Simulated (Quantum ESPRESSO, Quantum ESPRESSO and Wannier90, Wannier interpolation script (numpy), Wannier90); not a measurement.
## FePt: Hall response at cheaper and tighter settings

Aim: repeat the whole chain for FePt with tighter settings, and see what each step buys.

Calculated with Quantum ESPRESSO and Wannier90; PBE, plane waves, spinors with spin–orbit coupling; Wannier interpolation.

**What experiment says.** Anomalous Hall conductivity: 1267 S/cm in size; the part that does not scale with the conductivity (intrinsic and side jump) in epitaxial L1₀ films, from K. M. Seemann et al., arXiv:0811.1258 (2008).

This is a report of a sequence of runs, with most program output left out.

### 1. The structure

The structure is tetragonal, space group P4/mmm (No. 123). Conventional cell: a = 2.724 Å, b = 2.724 Å, c = 3.720 Å, α = 90.00°, β = 90.00°, γ = 90.00°. Nearest to Fe lie 8 Pt at 2.68 Å and 4 Fe at 2.72 Å. Nearest to Pt lie 8 Fe at 2.68 Å and 4 Pt at 2.72 Å. Farther neighbours are not listed.

The cell is taken from the Crystallography Open Database. 

### 2. SCF on spinors, Quantum ESPRESSO

Anomalous and spin Hall currents need spin–orbit coupling here, so the states are spinors from the start. The run fixes the density and the energy scale for the windows of the Wannier step. With the coupling on, the direction of the moments lowers the symmetry and decides which components may be finite.

Starting order: parallel moments, majority spin along (0.00, 0.00, 1.00).

The input, scf.in:

```
&control
  calculation = 'scf', prefix = 'w', outdir = './tmp', pseudo_dir = './pseudo'
/
&system
  ibrav = 0, nat = 2, ntyp = 2
  ecutwfc = 68
  occupations = 'smearing', smearing = 'fd', degauss = 0.003675
  nbnd = 55
  noncolin = .true., lspinorb = .true.
  starting_magnetization(1) = 0.262, angle1(1) = 0.0000, angle2(1) = 0.0000
/
&electrons
  conv_thr = 1e-09, mixing_beta = 0.4, mixing_mode = 'plain', electron_maxstep = 100
/
CELL_PARAMETERS angstrom
 2.72350000 0.00000000 0.00000000
 0.00000000 2.72350000 0.00000000
 0.00000000 0.00000000 3.72000000
ATOMIC_SPECIES
 Fe 1.0 Fe.upf
 Pt 1.0 Pt.upf
ATOMIC_POSITIONS crystal
 Fe 0.00000000 0.00000000 0.00000000
 Pt 0.50000000 0.50000000 0.50000000
K_POINTS automatic
 6 6 5 0 0 0
```

Run with:

```console
OMP_NUM_THREADS=1 mpirun -n 8 pw.x -nk 8 -in scf.in > scf.out
```

The job ended after 17 s (8 MPI ranks of Arm Neoverse V2, shared host; 2.2 min of CPU time).

This step gave:

```yaml
fermi_energy: 20.79 eV
magnetization: 0, 0, 3.37 μB
absolute_magnetization: 3.55 μB
```

The run ends ferromagnetic, in the typed pattern.

### 3. Non-self-consistent run

This interface needs every point of a uniform mesh, without symmetry, and many empty states for the outer window.

The input, nscf.in:

```
&control
  calculation = 'nscf', prefix = 'w', outdir = './tmp', pseudo_dir = './pseudo', verbosity = 'low'
/
&system
  ibrav = 0, nat = 2, ntyp = 2
  ecutwfc = 68
  occupations = 'smearing', smearing = 'fd', degauss = 0.003675
  nbnd = 90
  noncolin = .true., lspinorb = .true.
  starting_magnetization(1) = 0.262, angle1(1) = 0.0000, angle2(1) = 0.0000
  nosym = .true., noinv = .true.
/
&electrons
  conv_thr = 1e-09, mixing_beta = 0.4, mixing_mode = 'plain', electron_maxstep = 100, diago_full_acc = .true.
/
CELL_PARAMETERS angstrom
 2.72350000 0.00000000 0.00000000
 0.00000000 2.72350000 0.00000000
 0.00000000 0.00000000 3.72000000
ATOMIC_SPECIES
 Fe 1.0 Fe.upf
 Pt 1.0 Pt.upf
ATOMIC_POSITIONS crystal
 Fe 0.00000000 0.00000000 0.00000000
 Pt 0.50000000 0.50000000 0.50000000
K_POINTS crystal
48
 0.0000000000 0.0000000000 0.0000000000 0.02083333
 0.0000000000 0.0000000000 0.3333333333 0.02083333
 0.0000000000 0.0000000000 0.6666666667 0.02083333
 ... (the rest of the uniform mesh)
```

Run with:

```console
OMP_NUM_THREADS=1 mpirun -n 8 pw.x -nk 8 -in nscf.in > nscf.out
```

Wall time 31 s (8 MPI ranks).

### 4. Overlaps, projections and spin matrices

Overlaps between neighbouring points give spreads and the position operator; the spin matrices serve the spin current.

The input, pw2wan.in:

```
&inputpp
  outdir = './tmp', prefix = 'w', seedname = 'w'
  write_mmn = .true., write_amn = .true., write_spn = .true., spn_formatted = .true.
/
```

Run with:

```console
OMP_NUM_THREADS=1 mpirun -n 8 pw2wannier90.x -in pw2wan.in > pw2wannier90.out
```

Wall time 7.7 s (8 MPI ranks); 60 s of CPU time.

### 5. Wannier90

The subspace is chosen for smoothness across the zone with the frozen states kept; with no localisation steps the functions are the projections of the trial orbitals on that subspace.

The input, w.win:

```
num_wann = 36
num_bands = 74
exclude_bands = 1-16
dis_win_max = 65.86
dis_froz_max = 22.79
dis_num_iter = 40
dis_conv_tol = 1e-7
dis_mix_ratio = 0.8
num_iter = 0
conv_tol = 1e-6
conv_window = 4
num_print_cycles = 50
guiding_centres = true
spinors = true
spn_formatted = true
write_u_matrices = true
begin projections
f=0.000000,0.000000,0.000000:s;p;d
f=0.500000,0.500000,0.500000:s;p;d
end projections
begin unit_cell_cart
ang
 2.72350000 0.00000000 0.00000000
 0.00000000 2.72350000 0.00000000
 0.00000000 0.00000000 3.72000000
end unit_cell_cart
begin atoms_frac
Fe 0.00000000 0.00000000 0.00000000
Pt 0.50000000 0.50000000 0.50000000
end atoms_frac
mp_grid = 4 4 3
begin kpoints
 0.0000000000 0.0000000000 0.0000000000
 0.0000000000 0.0000000000 0.3333333333
 0.0000000000 0.0000000000 0.6666666667
 ... (the rest of the uniform mesh)
end kpoints
```

Run with:

```console
OMP_NUM_THREADS=1 mpirun -n 8 wannier90.x w > wannier90.out
```

Wannier90's subspace iteration was stopped at its cap, which is common practice; the check of the interpolation is the first test of the model.

This step gave:

```
gauge-invariant spread : 23.01 Å²
diagonal spread        : 5.10e-4 Å²
off-diagonal spread    : 17.24 Å²
total spread           : 40.25 Å²
```

Interpolated by postw90 (geninterp) along a path through the zone, the model misses the run's bands near the Fermi energy by 35 meV r.m.s. (328 meV at most).

### 6. Interpolation on dense meshes

The Berry curvature peaks sharply where spin–orbit coupling splits states near the Fermi energy, so the sum is repeated on finer meshes, and a temperature smooths the occupation step.

A script takes Wannier90's subspace and gauge as they are, with no iterations of its own, and reads the exact spin matrices. Pairs of states closer than 0.02 eV are damped in the spin and orbital sums (the key broadening serves the optics alone). Meshes are rounded to multiples of the Wannier mesh, and the results are averaged over the point group, which imposes its zeros and equalities. Vectors are given as (σ_yz, σ_zx, σ_xy). The axis is that of the majority spin, which the programs print as a positive magnetization (up less down electrons); the magnetic moment of electrons points against their spin, so papers that count along it give the other sign.

The input, berry.in:

```
seed = w
model = wannier90
reduce_mesh = true
fermi_energy = 20.78677
temperature = 300
threads = 8
electrons = 18
moments = -0.000 0.000 3.046  -0.000 0.000 0.394
meshes = 36 36 27  76 76 57  116 116 87
outer_window = 10.86 65.86
frozen_window = 10.86 22.79
broadening = 0.05
plane = -0.5 -0.0 -0.5  1 0 0  0 0 1
plane_points = 61
node_window = 0.2
node_mesh = 14
```

Run with:

```console
python berry.py berry.in
```

Run time: 64 s. Hardware: 8 threads; peak memory 0.32 GiB.

The model follows the run's bands within 1.5 eV of the Fermi energy to 35 meV r.m.s. and 328 meV at worst, inside the 50 and 400 meV that were set as limits.

On the meshes from coarse to fine the Hall conductivity along the spin axis at 300 K reads -909, -879 and -882 S/cm. The last step changes it by under 1 %, so at the Fermi energy the sum has settled for this model.

On the meshes from coarse to fine the spin Hall component z:xy at 300 K reads 323, 359 and 357 (hbar/e) S/cm. The last step changes it by under 1 %, so at the Fermi energy the sum has settled for this model.

T = 300 K, mesh [116, 116, 87]. The anomalous Hall conductivity, xy by shift of the Fermi energy, zero at the neutral filling:

shift of the Fermi energy (eV), anomalous Hall conductivity, xy (S/cm) and a bar from the least value:
```
    -1.50      -1137 #########
    -1.40      -1219 ########
    -1.30      -1336 #######
    -1.20      -1261 ########
    -1.10      -1408 #######
    -1.00      -1694 ####
    -0.90      -1592 #####
    -0.80      -1931 ##
    -0.65      -2174 
    -0.55      -1862 ###
    -0.45      -1325 #######
    -0.35      -1180 #########
    -0.25      -1075 ##########
    -0.15       -982 ##########
    -0.05       -912 ###########
     0.00       -882 ###########
     0.05       -856 ###########
     0.15       -799 ############
     0.25       -717 #############
     0.35       -653 #############
     0.45       -356 ################
     0.55        110 ####################
     0.65        -78 ##################
     0.80        -85 ##################
     0.90       -299 ################
     1.00        -52 ##################
     1.10        756 #########################
     1.20       1275 ##############################
     1.30       1241 ##############################
     1.40       1118 #############################
     1.50        885 ###########################
```

T = 300 K, mesh [116, 116, 87]. Table of spin Hall conductivity, z:xy by shift of the Fermi energy, zero at the neutral filling:

| shift of the Fermi energy (eV) | spin Hall conductivity, z:xy ((hbar/e) S/cm) |
| --- | --- |
| -1.50 | 448 |
| -1.40 | 766 |
| -1.30 | 939 |
| -1.20 | 763 |
| -1.10 | 661 |
| -1.00 | 618 |
| -0.90 | 450 |
| -0.80 | 523 |
| -0.65 | 840 |
| -0.55 | 852 |
| -0.45 | 724 |
| -0.35 | 557 |
| -0.25 | 462 |
| -0.15 | 409 |
| -0.05 | 372 |
| 0.00 | 357 |
| 0.05 | 346 |
| 0.15 | 334 |
| 0.25 | 332 |
| 0.35 | 339 |
| 0.45 | 371 |
| 0.55 | 475 |
| 0.65 | 451 |
| 0.80 | 491 |
| 0.90 | 530 |
| 1.00 | 577 |
| 1.10 | 597 |
| 1.20 | 629 |
| 1.30 | 652 |
| 1.40 | 648 |
| 1.50 | 664 |

### 7. Self-consistent run, Quantum ESPRESSO

The chain is run anew with the cutoff, the self-consistent mesh, the Wannier mesh and the top of the frozen window raised together, so their effects aren't told apart.

Starting order: parallel moments, majority spin along (0.00, 0.00, 1.00).

Changes to scf.in since step 2:

```diff
@@ -5,3 +5,3 @@
   ibrav = 0, nat = 2, ntyp = 2
-  ecutwfc = 68
+  ecutwfc = 77
   occupations = 'smearing', smearing = 'fd', degauss = 0.003675
@@ -25,2 +25,2 @@
 K_POINTS automatic
- 6 6 5 0 0 0
+ 8 8 6 0 0 0
```

Run with:

```console
OMP_NUM_THREADS=1 mpirun -n 8 pw.x -nk 8 -in scf.in > scf.out
```

Wall time 33 s (8 MPI ranks).

Read from the output:

```
Fermi energy           : 20.69 eV
magnetization          : 0, 0, 3.36 μB
absolute magnetization : 3.54 μB
```

The run ends ferromagnetic, in the typed pattern.

Against the run before, the free energy moves by -217 meV an atom.

### 8. Wannier90

Wannier90 is run for this member, with no localisation steps.

Changes to w.win since step 5:

```diff
@@ -3,4 +3,4 @@
 exclude_bands = 1-16
-dis_win_max = 65.86
-dis_froz_max = 22.79
+dis_win_max = 65.37
+dis_froz_max = 23.69
 dis_num_iter = 40
@@ -30,7 +30,7 @@
 end atoms_frac
-mp_grid = 4 4 3
+mp_grid = 5 5 4
 begin kpoints
  0.0000000000 0.0000000000 0.0000000000
- 0.0000000000 0.0000000000 0.3333333333
- 0.0000000000 0.0000000000 0.6666666667
+ 0.0000000000 0.0000000000 0.2500000000
+ 0.0000000000 0.0000000000 0.5000000000
  ... (the rest of the uniform mesh)
```

Run with:

```console
OMP_NUM_THREADS=1 mpirun -n 8 wannier90.x w > wannier90.out
```

Wannier90's subspace iteration was stopped at its cap, which is common practice; the check of the interpolation is the first test of the model.

This step gave:

| Property | Result |
| --- | --- |
| gauge-invariant spread | 24.16 Å² |
| diagonal spread | 4.95e-4 Å² |
| off-diagonal spread | 18.69 Å² |
| total spread | 42.84 Å² |

Interpolated by postw90 (geninterp) along a path through the zone, the model misses the run's bands near the Fermi energy by 18 meV r.m.s. (130 meV at most).

### 9. Sums over the zone

The same sums are made on Wannier90's model.

The input, berry.in:

```
seed = w
model = wannier90
reduce_mesh = true
fermi_energy = 20.68950
temperature = 300
threads = 8
electrons = 18
moments = 0.000 0.000 3.030  0.000 -0.000 0.396
meshes = 35 35 28  75 75 60  110 110 88
outer_window = 10.87 65.37
frozen_window = 10.87 23.69
broadening = 0.05
plane = -0.5 -0.0 -0.5  1 0 0  0 0 1
plane_points = 61
node_window = 0.2
node_mesh = 14
```

Run with:

```console
python berry.py berry.in
```

Run time: 72 s. Hardware: 8 threads; peak memory 0.46 GiB; 8 min of CPU time.

Counting electrons on the dense mesh moves the Fermi energy by +65 meV from the typed one; the mesh and smearing of the self-consistent run and the miss of the model all enter. All sums of the script use the moved value.

The model follows the run's bands within 1.5 eV of the Fermi energy to 18 meV r.m.s. and 130 meV at worst, inside the 50 and 400 meV that were set as limits.

On the meshes from coarse to fine the Hall conductivity along the spin axis at 300 K reads -818, -819 and -825 S/cm. The last step changes it by under 1 %, so at the Fermi energy the sum has settled for this model.

On the meshes from coarse to fine the spin Hall component z:xy at 300 K reads 352, 348 and 344 (hbar/e) S/cm. The last step changes it by about 1 %, so at the Fermi energy the sum has settled for this model.

### 10. The state with spin–orbit coupling, Quantum ESPRESSO

Starting order: parallel moments, majority spin along (0.00, 0.00, 1.00).

Changes to scf.in since step 7:

```diff
@@ -5,3 +5,3 @@
   ibrav = 0, nat = 2, ntyp = 2
-  ecutwfc = 77
+  ecutwfc = 90
   occupations = 'smearing', smearing = 'fd', degauss = 0.003675
@@ -25,2 +25,2 @@
 K_POINTS automatic
- 8 8 6 0 0 0
+ 10 10 7 0 0 0
```

Run with:

```console
OMP_NUM_THREADS=1 mpirun -n 8 pw.x -nk 8 -in scf.in > scf.out
```

It took 55 s on 8 MPI ranks; 7.3 min of CPU time.

Numbers from this step:

```
Fermi energy           : 20.79 eV
magnetization          : 0, 0, 3.34 μB
absolute magnetization : 3.52 μB
```

The run ends ferromagnetic, in the typed pattern.

Against the run before, the free energy moves by -18 meV an atom.

### 11. Wannier90

Changes to w.win since step 8:

```diff
@@ -3,4 +3,4 @@
 exclude_bands = 1-16
-dis_win_max = 65.37
-dis_froz_max = 23.69
+dis_win_max = 65.69
+dis_froz_max = 24.79
 dis_num_iter = 40
@@ -30,7 +30,7 @@
 end atoms_frac
-mp_grid = 5 5 4
+mp_grid = 6 6 5
 begin kpoints
  0.0000000000 0.0000000000 0.0000000000
- 0.0000000000 0.0000000000 0.2500000000
- 0.0000000000 0.0000000000 0.5000000000
+ 0.0000000000 0.0000000000 0.2000000000
+ 0.0000000000 0.0000000000 0.4000000000
  ... (the rest of the uniform mesh)
```

Run with:

```console
OMP_NUM_THREADS=1 mpirun -n 8 wannier90.x w > wannier90.out
```

Wannier90's subspace iteration was stopped at its cap, which is common practice; the check of the interpolation is the first test of the model.

Read from the output:

```
gauge-invariant spread : 24.72 Å²
diagonal spread        : 5.59e-4 Å²
off-diagonal spread    : 19.28 Å²
total spread           : 44.01 Å²
```

Interpolated by postw90 (geninterp) along a path through the zone, the model misses the run's bands near the Fermi energy by 5.4 meV r.m.s. (37 meV at most).

### 12. Interpolation on dense meshes

The input, berry.in:

```
seed = w
model = wannier90
reduce_mesh = true
fermi_energy = 20.78890
temperature = 300
threads = 8
electrons = 18
moments = 0.000 -0.000 3.019  -0.000 0.000 0.388
meshes = 36 36 30  72 72 60  108 108 90
outer_window = 10.87 65.69
frozen_window = 10.87 24.79
broadening = 0.05
plane = -0.5 -0.0 -0.5  1 0 0  0 0 1
plane_points = 61
node_window = 0.2
node_mesh = 14
```

Run with:

```console
python berry.py berry.in
```

Wall time 83 s (8 threads); peak memory 0.72 GiB.

Counting electrons on the dense mesh moves the Fermi energy by -29 meV from the typed one; the mesh and smearing of the self-consistent run and the miss of the model all enter. All sums of the script use the moved value.

The model follows the run's bands within 1.5 eV of the Fermi energy to 5.4 meV r.m.s. and 37 meV at worst, inside the 50 and 400 meV that were set as limits.

On the meshes from coarse to fine the Hall conductivity along the spin axis at 300 K reads -877, -862 and -870 S/cm. The last step changes it by under 1 %, so at the Fermi energy the sum has settled for this model.

On the meshes from coarse to fine the spin Hall component z:xy at 300 K reads 331, 321 and 322 (hbar/e) S/cm. The last step changes it by under 1 %, so at the Fermi energy the sum has settled for this model.

### 13. The runs together

| run | Hall conductivity along the spin axis (S/cm) | spin Hall conductivity ((hbar/e) S/cm) | miss along the path near the Fermi energy, r.m.s. (eV) |
| --- | --- | --- | --- |
| 925.2 eV, SCF 6×6×5, Wannier 4×4×3 | -882 | 357 | 0.035 |
| 1047.6 eV, SCF 8×8×6, Wannier 5×5×4 | -825 | 344 | 0.0183 |
| 1224.5 eV, SCF 10×10×7, Wannier 6×6×5 | -870 | 322 | 0.0054 |

The runs together. The anomalous Hall conductivity by shift of the Fermi energy, zero at the neutral filling:

| shift of the Fermi energy (eV) | 925.2 eV, SCF 6×6×5, Wannier 4×4×3 (S/cm) | 1047.6 eV, SCF 8×8×6, Wannier 5×5×4 (S/cm) | 1224.5 eV, SCF 10×10×7, Wannier 6×6×5 (S/cm) |
| --- | --- | --- | --- |
| -1.50 | -1137 | -1232 | -1324 |
| -1.40 | -1219 | -1397 | -1385 |
| -1.35 | -1250 | -1531 | -1442 |
| -1.25 | -1318 | -1629 | -1570 |
| -1.20 | -1261 | -1444 | -1452 |
| -1.10 | -1408 | -1394 | -1459 |
| -1.00 | -1694 | -1582 | -1776 |
| -0.95 | -1597 | -1494 | -1682 |
| -0.85 | -1779 | -1807 | -1998 |
| -0.75 | -1934 | -2135 | -2174 |
| -0.70 | -1976 | -2066 | -2140 |
| -0.60 | -2175 | -2158 | -2207 |
| -0.55 | -1862 | -1985 | -1999 |
| -0.45 | -1325 | -1419 | -1417 |
| -0.35 | -1180 | -1186 | -1199 |
| -0.30 | -1130 | -1140 | -1145 |
| -0.20 | -1024 | -1044 | -1055 |
| -0.10 | -946 | -923 | -949 |
| -0.05 | -912 | -867 | -912 |
| 0.00 | -882 | -825 | -870 |
| 0.05 | -856 | -793 | -828 |
| 0.10 | -829 | -760 | -790 |
| 0.20 | -754 | -668 | -706 |
| 0.30 | -692 | -560 | -612 |
| 0.35 | -653 | -480 | -540 |
| 0.45 | -356 | -86.8 | -128 |
| 0.55 | 110 | 258 | 244 |
| 0.60 | 85.4 | 102 | 128 |
| 0.70 | -157 | -98.9 | -100 |
| 0.75 | -134 | -52.1 | -74.7 |
| 0.85 | -137 | -210 | -235 |
| 0.95 | -311 | -44.4 | -130 |
| 1.00 | -51.9 | 267 | 208 |
| 1.10 | 756 | 797 | 822 |
| 1.20 | 1275 | 1109 | 1145 |
| 1.25 | 1302 | 1123 | 1163 |
| 1.35 | 1193 | 1122 | 1152 |
| 1.40 | 1118 | 1086 | 1061 |
| 1.50 | 885 | 824 | 845 |

### 14. Outcome

```json
{
  "Hall conductivity along the spin axis, 925.2 eV, SCF 6×6×5, Wannier 4×4×3": "-882 S/cm",
  "Hall conductivity along the spin axis, 1047.6 eV, SCF 8×8×6, Wannier 5×5×4": "-825 S/cm",
  "Hall conductivity along the spin axis, 1224.5 eV, SCF 10×10×7, Wannier 6×6×5": "-870 S/cm"
}
```

From the first to the last of the runs compared the Hall conductivity along the spin axis goes from -882 to -870 S/cm; the last two runs agree within 6 %. The spin Hall value goes 357 → 344 → 322. The net moment goes 3.37 → 3.36 → 3.34 μB, and the miss along the path 35 → 18 → 5.4 meV. Only the intrinsic part is computed; wherever there are carriers, scattering adds side-jump and skew parts of either sign. The typed magnetic state was kept.

Computed beside measured (sizes):

| run | computed (S/cm) | measured | ratio |
| --- | --- | --- | --- |
| 925.2 eV, SCF 6×6×5, Wannier 4×4×3 | 882 | 1267 | 0.70 |
| 1047.6 eV, SCF 8×8×6, Wannier 5×5×4 | 825 | 1267 | 0.65 |
| 1224.5 eV, SCF 10×10×7, Wannier 6×6×5 | 870 | 1267 | 0.69 |

**Verdict.** The last run gives 0.69 of the measured value, the right size but not more. The cited paper computes 818 S/cm itself, close to the value here, so the miss is not peculiar to this run. The measured part still holds the side jump, and samples differ; the intrinsic part is sensitive to where the functional puts states near the Fermi energy.

[Logs and program files are shortened in this print: banners, set-up blocks, solver, clock and traceback lines can be left out without a mark of their own.]

[Logs are printed without paths, hosts, clocks, repeated set-up lines and the standing remarks that a program may print on its own settings, such as how far it seeks lower states.]

[Hosts, paths, dates, database ids (printed as entryN), source tags and the programs' standing remarks are cut or masked in the printed files.]

[Where a cell is said to come from a database of computed structures, the database is the Materials Project.]

[Lattice constants of own cells that a recipe calls measured were typed without a cited source.]

[This study's Quantum ESPRESSO runs used version 7.5.]
